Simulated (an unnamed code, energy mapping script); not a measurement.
# CrI2 monolayer: energy mapping under r²SCAN+U (2.27 eV) (strain in the xy plane -2 %), part 2 of 2

How strongly do the moments of CrI2 monolayer couple under r²SCAN+U (2.27 eV)? The plan is to run several orders and fit a Heisenberg model.

r²SCAN with U = 2.27 eV on Cr d, ortho-atomic projectors; plane waves, U on orthogonalised atomic orbitals unless named otherwise, collinear spin, no spin–orbit coupling.

So far. Step 4 (Run 2 (compensated +−; cell A, 6 atoms)): The run ends antiferromagnetic, 3.30 meV a magnetic atom below the parallel order of its cell. Step 5 (Parallel start in cell B (9 atoms)): The run ends ferromagnetic. For each magnetic atom its energy differs from the parallel run of the first cell by -0.13 meV, an error that one common reference would have brought in.

## 6. Order 4: uncompensated ++−, cell B of 9 atoms

This order reverses 4 of the 6 neighbours at 4.02 Å and 0 of the 6 neighbours at 6.96 Å, counted for an average magnetic atom.

The input, input.yaml:

```yaml
crystal:
  lattice:
    - [0.0, 6.9614030088, 0.0]
    - [-6.0287518519, 10.4421045133, 0.0]
    - [0.0, 0.0, 18.25888]
  atoms:
    - { symbol: Cr, position: [0.666667, 0.666666333, 0.500291], spin: 3.0 }
    - { symbol: Cr, position: [0.666667, 0.999999667, 0.500291], spin: 3.0 }
    - { symbol: Cr, position: [0.666667, 0.333333, 0.500291], spin: -3.0 }
    - { symbol: I, position: [3.33e-07, 0.333333, 0.410759] }
    - { symbol: I, position: [3.33e-07, 0.666666334, 0.410759] }
    - { symbol: I, position: [3.33e-07, 0.999999667, 0.410759] }
    - { symbol: I, position: [0.333333667, 0.999999666, 0.589241] }
    - { symbol: I, position: [0.333333667, 0.333333, 0.589241] }
    - { symbol: I, position: [0.333333667, 0.666666333, 0.589241] }
magnetization:
  spin_polarized: true
kpoints:
  mp_grid: { grid: [7, 7, 1] }
hamiltonian:
  xc: r2scan
  hubbard:
    sites:
      - { species: Cr, l: d, u_eff: 2.27 }
      - { site: 0, l: d, u_eff: 2.27, starting_ns: [{ spin: up, occupation_matrix: cr1_major }, { spin: down, occupation_matrix: cr1_minor }] }
      - { site: 1, l: d, u_eff: 2.27, starting_ns: [{ spin: up, occupation_matrix: cr1_major }, { spin: down, occupation_matrix: cr1_minor }] }
      - { site: 2, l: d, u_eff: 2.27, starting_ns: [{ spin: up, occupation_matrix: cr1_minor }, { spin: down, occupation_matrix: cr1_major }] }
    projectors: ortho-atomic
    occupation_matrices:
      cr1_major:
        matrix:
          - [0.993, 0.0, 0.001, 0.0, 0.0]
          - [0.0, 0.989, 0.0, 0.0, 0.004]
          - [0.001, 0.0, 0.557, 0.287, 0.0]
          - [0.0, 0.0, 0.287, 0.805, 0.0]
          - [0.0, 0.004, 0.0, 0.0, 0.992]
      cr1_minor:
        matrix:
          - [0.03, 0.0, 0.0, 0.0, 0.0]
          - [0.0, 0.086, 0.0, 0.0, -0.039]
          - [0.0, 0.0, 0.107, -0.054, 0.0]
          - [0.0, 0.0, -0.054, 0.068, 0.0]
          - [0.0, -0.039, 0.0, 0.0, 0.059]
scf:
  occupations: { method: fermi_dirac, width: 0.03 }
output:
  eigenvalues: true
```

Command:

```sh
$ dft run input.yaml --threads 4 --pin off --max-ram 8192MiB --backend cpu --events-out ev --progress --plain --runs-dir out
```

Numbers of over 12 decimals in the logs are rounded to 6 here.

What it wrote:

```text
[...]
Crystal: 9 atoms, lattice volume = 766.299 Å³
Basis set: ecut = 500 eV, 19435 PW (Γ), exchange–correlation on 216×360×540 points (64 copies of the dense FFT grid, shifted against one another)
Bands: 92, of which v1, the nominal top of the filled ones, is band 72 counted from 1 (71 counted from 0)
Symmetry: 2 space group operations
[...]
k-point 1 ↑: bands = [... 68 lower, -2.4846, -2.3668, -1.8324, -1.7753, -0.8237, -0.5231, 0.3091, 0.5807, ... 16 higher]
  k-point 2 ↑: bands = [... 68 lower, -2.3826, -2.3696, -2.0554, -1.9969, -0.7794, -0.6207, 0.2599, 0.5603, ... 16 higher]
  k-point 15 ↓: bands = [... 68 lower, -2.0768, -0.6626, 0.4112, 2.8462, 2.9946, 3.0916, 3.1534, 3.3106, ... 16 higher]
Occupation matrices written to <dir>
[key lines of the parts left out:]
SCF converged after 15 iterations
Magnetization: 4.0000 μB (74.0000 up, 70.0000 down)
Free energy (F): -55318.932872 eV
Fermi energy:    -0.081276 eV
```

Wall time 4.3 min (4 threads of Arm Neoverse V1, shared host); peak memory 5.7 GiB.

The run ends ferrimagnetic, 9.33 meV a magnetic atom above the parallel order of its cell.

## 7. Run 5 (parallel; cell C, 9 atoms)

The parallel order again, as the reference for this cell.

This run holds the same structure in another cell (a 6.961 → 4.019 Å, γ 30.0 → 120.0°).

The input, input.yaml:

```yaml
crystal:
  lattice:
    - [4.0191679013, 0.0, 0.0]
    - [-6.0287518519, 10.4421045133, 0.0]
    - [0.0, 0.0, 18.25888]
  atoms:
    - { symbol: Cr, position: [0.666667, 0.111111, 0.500291], spin: 3.0 }
    - { symbol: Cr, position: [0.666667, 0.444444333, 0.500291], spin: 3.0 }
    - { symbol: Cr, position: [0.666667, 0.777777667, 0.500291], spin: 3.0 }
    - { symbol: I, position: [3.33e-07, 0.333333222, 0.410759] }
    - { symbol: I, position: [3.33e-07, 0.666666556, 0.410759] }
    - { symbol: I, position: [3.33e-07, 0.999999889, 0.410759] }
    - { symbol: I, position: [0.333333667, 0.222222111, 0.589241] }
    - { symbol: I, position: [0.333333667, 0.555555444, 0.589241] }
    - { symbol: I, position: [0.333333667, 0.888888778, 0.589241] }
magnetization:
  spin_polarized: true
kpoints:
  mp_grid: { grid: [9, 3, 1] }
hamiltonian:
  xc: r2scan
  hubbard:
    sites:
      - { species: Cr, l: d, u_eff: 2.27 }
      - { site: 0, l: d, u_eff: 2.27, starting_ns: [{ spin: up, occupation_matrix: cr1_major }, { spin: down, occupation_matrix: cr1_minor }] }
      - { site: 1, l: d, u_eff: 2.27, starting_ns: [{ spin: up, occupation_matrix: cr1_major }, { spin: down, occupation_matrix: cr1_minor }] }
      - { site: 2, l: d, u_eff: 2.27, starting_ns: [{ spin: up, occupation_matrix: cr1_major }, { spin: down, occupation_matrix: cr1_minor }] }
    projectors: ortho-atomic
    occupation_matrices:
      cr1_major:
        matrix:
          - [0.993, 0.0, 0.001, 0.0, 0.0]
          - [0.0, 0.989, 0.0, 0.0, 0.004]
          - [0.001, 0.0, 0.557, 0.287, 0.0]
          - [0.0, 0.0, 0.287, 0.805, 0.0]
          - [0.0, 0.004, 0.0, 0.0, 0.992]
      cr1_minor:
        matrix:
          - [0.03, 0.0, 0.0, 0.0, 0.0]
          - [0.0, 0.086, 0.0, 0.0, -0.039]
          - [0.0, 0.0, 0.107, -0.054, 0.0]
          - [0.0, 0.0, -0.054, 0.068, 0.0]
          - [0.0, -0.039, 0.0, 0.0, 0.059]
scf:
  occupations: { method: fermi_dirac, width: 0.03 }
output:
  eigenvalues: true
```

What it wrote:

```text
[...]
Crystal: 9 atoms, lattice volume = 766.299 Å³
Basis set: ecut = 500 eV, 19459 PW (Γ), exchange–correlation on 120×360×540 points (64 copies of the dense FFT grid, shifted against one another)
Bands: 92, of which v1, the nominal top of the filled ones, is band 72 counted from 1 (71 counted from 0)
Symmetry: 6 space group operations
[...]
k-point 1 ↑: bands = [... 68 lower, -2.6119, -2.4701, -2.4239, -2.4197, -2.0253, -1.9998, -1.7349, -0.3754, ... 16 higher]
  k-point 2 ↑: bands = [... 68 lower, -2.6917, -2.5653, -2.4599, -2.3330, -2.1113, -1.9261, -1.7186, -0.6469, ... 16 higher]
  k-point 9 ↓: bands = [... 68 lower, 2.8190, 3.0929, 3.0929, 3.2981, 3.3203, 3.7754, 3.7754, 4.2070, ... 16 higher]
Occupation matrices written to <dir>
[key lines of the parts left out:]
SCF converged after 14 iterations
Magnetization: 12.0000 μB (78.0000 up, 66.0000 down)
Free energy (F): -55318.960838 eV
Fermi energy:    -0.012672 eV
```

Elapsed: 2.2 min, on 4 threads; peak memory 4 GiB; 8.2 min of CPU time.

The run ends ferromagnetic. For each magnetic atom its energy differs from the parallel run of the first cell by -0.08 meV, an error that one common reference would have brought in.

## 8. Order 6: uncompensated ++−, cell C of 9 atoms

This order reverses 2.67 of the 6 neighbours at 4.02 Å and 4 of the 6 neighbours at 6.96 Å, counted for an average magnetic atom.

Edit input.yaml of step 7 so:

```diff
@@ -8,3 +8,3 @@
     - { symbol: Cr, position: [0.666667, 0.444444333, 0.500291], spin: 3.0 }
-    - { symbol: Cr, position: [0.666667, 0.777777667, 0.500291], spin: 3.0 }
+    - { symbol: Cr, position: [0.666667, 0.777777667, 0.500291], spin: -3.0 }
     - { symbol: I, position: [3.33e-07, 0.333333222, 0.410759] }
@@ -26,3 +26,3 @@
       - { site: 1, l: d, u_eff: 2.27, starting_ns: [{ spin: up, occupation_matrix: cr1_major }, { spin: down, occupation_matrix: cr1_minor }] }
-      - { site: 2, l: d, u_eff: 2.27, starting_ns: [{ spin: up, occupation_matrix: cr1_major }, { spin: down, occupation_matrix: cr1_minor }] }
+      - { site: 2, l: d, u_eff: 2.27, starting_ns: [{ spin: up, occupation_matrix: cr1_minor }, { spin: down, occupation_matrix: cr1_major }] }
     projectors: ortho-atomic
```

What it wrote:

```text
[...]
Crystal: 9 atoms, lattice volume = 766.299 Å³
Basis set: ecut = 500 eV, 19459 PW (Γ), exchange–correlation on 120×360×540 points (64 copies of the dense FFT grid, shifted against one another)
Bands: 92, of which v1, the nominal top of the filled ones, is band 72 counted from 1 (71 counted from 0)
Symmetry: 2 space group operations
[...]
k-point 1 ↑: bands = [... 68 lower, -2.3424, -2.0905, -2.0606, -1.7534, -0.4012, -0.2924, 0.2931, 0.5095, ... 16 higher]
  k-point 2 ↑: bands = [... 68 lower, -2.4054, -2.1761, -2.0064, -1.7630, -0.6494, -0.6004, 0.4179, 0.5621, ... 16 higher]
  k-point 9 ↓: bands = [... 68 lower, -2.4471, -0.6262, 0.3602, 2.8163, 2.9165, 2.9315, 3.0919, 3.2960, ... 16 higher]
Occupation matrices written to <dir>
[key lines of the parts left out:]
SCF converged after 15 iterations
Magnetization: 4.0000 μB (74.0000 up, 70.0000 down)
Free energy (F): -55318.958178 eV
Fermi energy:    -0.026769 eV
```

The job ended after 2.3 min (4 threads; peak memory 4 GiB).

The run ends ferrimagnetic, 0.85 meV a magnetic atom above the parallel order of its cell.

## 9. Order 7: parallel, cell D of 12 atoms

A new cell needs its own zero of energy.

The input, input.yaml:

```yaml
crystal:
  lattice:
    - [0.0, 6.9614030088, 0.0]
    - [-8.0383358026, 13.9228060177, 0.0]
    - [0.0, 0.0, 18.25888]
  atoms:
    - { symbol: Cr, position: [0.666667, 0.74999975, 0.500291], spin: 3.0 }
    - { symbol: Cr, position: [0.666667, 0.99999975, 0.500291], spin: 3.0 }
    - { symbol: Cr, position: [0.666667, 0.24999975, 0.500291], spin: 3.0 }
    - { symbol: Cr, position: [0.666667, 0.49999975, 0.500291], spin: 3.0 }
    - { symbol: I, position: [3.33e-07, 0.24999975, 0.410759] }
    - { symbol: I, position: [3.33e-07, 0.49999975, 0.410759] }
    - { symbol: I, position: [3.33e-07, 0.74999975, 0.410759] }
    - { symbol: I, position: [3.33e-07, 0.99999975, 0.410759] }
    - { symbol: I, position: [0.333333667, 0.99999975, 0.589241] }
    - { symbol: I, position: [0.333333667, 0.24999975, 0.589241] }
    - { symbol: I, position: [0.333333667, 0.49999975, 0.589241] }
    - { symbol: I, position: [0.333333667, 0.74999975, 0.589241] }
magnetization:
  spin_polarized: true
kpoints:
  mp_grid: { grid: [8, 4, 1] }
hamiltonian:
  xc: r2scan
  hubbard:
    sites:
      - { species: Cr, l: d, u_eff: 2.27 }
      - { site: 0, l: d, u_eff: 2.27, starting_ns: [{ spin: up, occupation_matrix: cr1_major }, { spin: down, occupation_matrix: cr1_minor }] }
      - { site: 1, l: d, u_eff: 2.27, starting_ns: [{ spin: up, occupation_matrix: cr1_major }, { spin: down, occupation_matrix: cr1_minor }] }
      - { site: 2, l: d, u_eff: 2.27, starting_ns: [{ spin: up, occupation_matrix: cr1_major }, { spin: down, occupation_matrix: cr1_minor }] }
      - { site: 3, l: d, u_eff: 2.27, starting_ns: [{ spin: up, occupation_matrix: cr1_major }, { spin: down, occupation_matrix: cr1_minor }] }
    projectors: ortho-atomic
    occupation_matrices:
      cr1_major:
        matrix:
          - [0.993, 0.0, 0.001, 0.0, 0.0]
          - [0.0, 0.989, 0.0, 0.0, 0.004]
          - [0.001, 0.0, 0.557, 0.287, 0.0]
          - [0.0, 0.0, 0.287, 0.805, 0.0]
          - [0.0, 0.004, 0.0, 0.0, 0.992]
      cr1_minor:
        matrix:
          - [0.03, 0.0, 0.0, 0.0, 0.0]
          - [0.0, 0.086, 0.0, 0.0, -0.039]
          - [0.0, 0.0, 0.107, -0.054, 0.0]
          - [0.0, 0.0, -0.054, 0.068, 0.0]
          - [0.0, -0.039, 0.0, 0.0, 0.059]
scf:
  occupations: { method: fermi_dirac, width: 0.03 }
output:
  eigenvalues: true
```

What it wrote:

```text
[...]
Crystal: 12 atoms, lattice volume = 1021.732 Å³
Basis set: ecut = 500 eV, 25963 PW (Γ), exchange–correlation on 216×480×540 points (64 copies of the dense FFT grid, shifted against one another)
Bands: 123, of which v1, the nominal top of the filled ones, is band 96 counted from 1 (95 counted from 0)
Symmetry: 8 space group operations
[...]
k-point 1 ↑: bands = [... 92 lower, -2.7742, -2.4740, -2.4158, -2.4048, -2.2949, -2.2769, -1.8284, -1.7811, ... 23 higher]
  k-point 2 ↑: bands = [... 92 lower, -2.4437, -2.4437, -2.3222, -2.3222, -2.1112, -2.1112, -2.0322, -2.0322, ... 23 higher]
  k-point 14 ↓: bands = [... 92 lower, 3.1308, 3.1308, 3.1308, 3.1308, 3.7910, 3.7910, 3.7910, 3.7910, ... 23 higher]
Occupation matrices written to <dir>
[key lines of the parts left out:]
SCF converged after 14 iterations
Magnetization: 16.0000 μB (104.0000 up, 88.0000 down)
Free energy (F): -73758.614286 eV
Fermi energy:    -0.007314 eV
```

Elapsed: 6.4 min, on 4 threads; peak memory 7.2 GiB.

The run ends ferromagnetic. For each magnetic atom its energy differs from the parallel run of the first cell by -0.04 meV, an error that one common reference would have brought in.

## 10. Run 8 (compensated ++−−; cell D, 12 atoms)

This order reverses 4 of the 6 neighbours at 4.02 Å and 2 of the 6 neighbours at 6.96 Å, counted for an average magnetic atom.

Edit input.yaml of step 9 so:

```diff
@@ -8,4 +8,4 @@
     - { symbol: Cr, position: [0.666667, 0.99999975, 0.500291], spin: 3.0 }
-    - { symbol: Cr, position: [0.666667, 0.24999975, 0.500291], spin: 3.0 }
-    - { symbol: Cr, position: [0.666667, 0.49999975, 0.500291], spin: 3.0 }
+    - { symbol: Cr, position: [0.666667, 0.24999975, 0.500291], spin: -3.0 }
+    - { symbol: Cr, position: [0.666667, 0.49999975, 0.500291], spin: -3.0 }
     - { symbol: I, position: [3.33e-07, 0.24999975, 0.410759] }
@@ -29,4 +29,4 @@
       - { site: 1, l: d, u_eff: 2.27, starting_ns: [{ spin: up, occupation_matrix: cr1_major }, { spin: down, occupation_matrix: cr1_minor }] }
-      - { site: 2, l: d, u_eff: 2.27, starting_ns: [{ spin: up, occupation_matrix: cr1_major }, { spin: down, occupation_matrix: cr1_minor }] }
-      - { site: 3, l: d, u_eff: 2.27, starting_ns: [{ spin: up, occupation_matrix: cr1_major }, { spin: down, occupation_matrix: cr1_minor }] }
+      - { site: 2, l: d, u_eff: 2.27, starting_ns: [{ spin: up, occupation_matrix: cr1_minor }, { spin: down, occupation_matrix: cr1_major }] }
+      - { site: 3, l: d, u_eff: 2.27, starting_ns: [{ spin: up, occupation_matrix: cr1_minor }, { spin: down, occupation_matrix: cr1_major }] }
     projectors: ortho-atomic
```

What it wrote:

```text
[...]
Crystal: 12 atoms, lattice volume = 1021.732 Å³
Basis set: ecut = 500 eV, 25963 PW (Γ), exchange–correlation on 216×480×540 points (64 copies of the dense FFT grid, shifted against one another)
Bands: 123, of which v1, the nominal top of the filled ones, is band 96 counted from 1 (95 counted from 0)
Symmetry: 2 space group operations
[...]
k-point 1 ↑: bands = [... 92 lower, -1.9421, -1.8415, -0.7218, -0.6288, 0.3922, 0.4459, 2.8637, 2.9307, ... 23 higher]
  k-point 2 ↑: bands = [... 92 lower, -2.1822, -2.0865, -0.9242, -0.8304, 0.4472, 0.4830, 2.8854, 3.0435, ... 23 higher]
  k-point 14 ↓: bands = [... 92 lower, -2.0816, -2.0816, -0.9003, -0.9003, 0.5116, 0.5116, 2.9601, 2.9601, ... 23 higher]
Occupation matrices written to <dir>
[key lines of the parts left out:]
SCF converged after 14 iterations
Magnetization: 0.0000 μB (96.0000 up, 96.0000 down)
Free energy (F): -73758.544500 eV
Fermi energy:    -0.033382 eV
```

Wall time 3.8 min (4 threads); peak memory 6.9 GiB; 15 min of CPU time.

The run ends antiferromagnetic, 17.41 meV a magnetic atom above the parallel order of its cell.

## 11. From energies to couplings

Each energy difference is a sum of couplings weighted by the pairs that the order reverses. A few near shells are fitted to the differences by least squares. Energies are those extrapolated to zero occupation width, not the free energies F.

Energies from the parallel order of the same cell:

```
                      order  atoms  energy (meV a magnetic atom)  moments (μB)  moments kept as typed  opposed neighbours at 4.02, 6.96 Å
         parallel in cell A      6                          0.00          3.78                    yes                                0, 0
   compensated +− in cell A      6                         -3.30          3.76                    yes                                4, 4
         parallel in cell B      9                          0.00          3.78                    yes                                0, 0
uncompensated ++− in cell B      9                          9.33  3.75 to 3.77                    yes                                4, 0
         parallel in cell C      9                          0.00          3.78                    yes                                0, 0
uncompensated ++− in cell C      9                          0.85  3.76 to 3.77                    yes                             2.67, 4
         parallel in cell D     12                          0.00          3.78                    yes                                0, 0
 compensated ++−− in cell D     12                         17.41          3.76                    yes                                4, 2
```

Couplings from the energies, with E = −Σ J e·e over ordered pairs:

```
 pair  distance (Å)  neighbours  J (meV)
Cr–Cr          4.02           6     1.66
Cr–Cr          6.96           6    -1.25
```

Adding the shell at 8.04 Å gives 0.21, -0.63 and 1.5 meV.

Limits of this fit: it misses the energies by up to 9.2 meV, so no temperature is drawn; it ranks the two lowest orders otherwise than their energies do.

## 12. Against the first cell

The first set of orders, under r²SCAN+U (2.27 eV), strain in the xy plane +0 %, took 1.7 h of CPU time summed over its finished orders (seed run apart), these 1.6 h.

| quantity | this set | first set |
| --- | --- | --- |
| J at 4.02 Å (4.10 Å in the first set), meV | 1.66 | 1.98 |
| J at 6.96 Å (7.10 Å in the first set), meV | -1.25 | -1.20 |

The coupling that led in the first set goes from 1.98 to 1.66 meV.

## 13. What came out

| Quantity | Value |
| --- | --- |
| lowest order tried | compensated +− in cell A |
| largest fitted value, Cr–Cr at 4.02 Å | 1.66 meV |

In words: Of the orders tried, CrI2 monolayer (strain in the xy plane -2 %) prefers the order “compensated +− in cell A” under r²SCAN+U (2.27 eV), with 4 of 6 neighbours at 4.02 Å and 4 of 6 neighbours at 6.96 Å opposed. The largest fitted coupling is the Cr–Cr pair at 4.02 Å, ferromagnetic at 1.7 meV, across a ligand at about 90°. A ferromagnetic sign on a path near 90° is what the Goodenough–Kanamori rules expect, though these runs do not test the mechanism. The orders also reverse pairs at 8.04 Å, which are not fitted, so the fitted values hold their part too. With 4 differences for 2 couplings the fit misses by 9.2 meV at most, which is not small: farther shells, terms beyond the Heisenberg form or the mesh can cause that. In the fitted orders moments change by up to 1.0 % against the parallel run of the same cell, so their size stays put. The program narrowed the symmetry for the carried occupation matrices. Where that marks an ordered orbital filling, bonds of one length need not share one coupling; each fitted J is a mean over the bonds that the orders reverse.

[Logs and program files are shortened in this print: banners, set-up blocks, solver, clock and traceback lines can be left out without a mark of their own.]

[Logs are printed without paths, hosts, clocks, repeated set-up lines and the standing remarks that a program may print on its own settings, such as how far it seeks lower states.]

[Hosts, paths, dates, database ids (printed as entryN), source tags and the programs' standing remarks are cut or masked in the printed files.]

[Where a cell is said to come from a database of computed structures, the database is the Materials Project.]
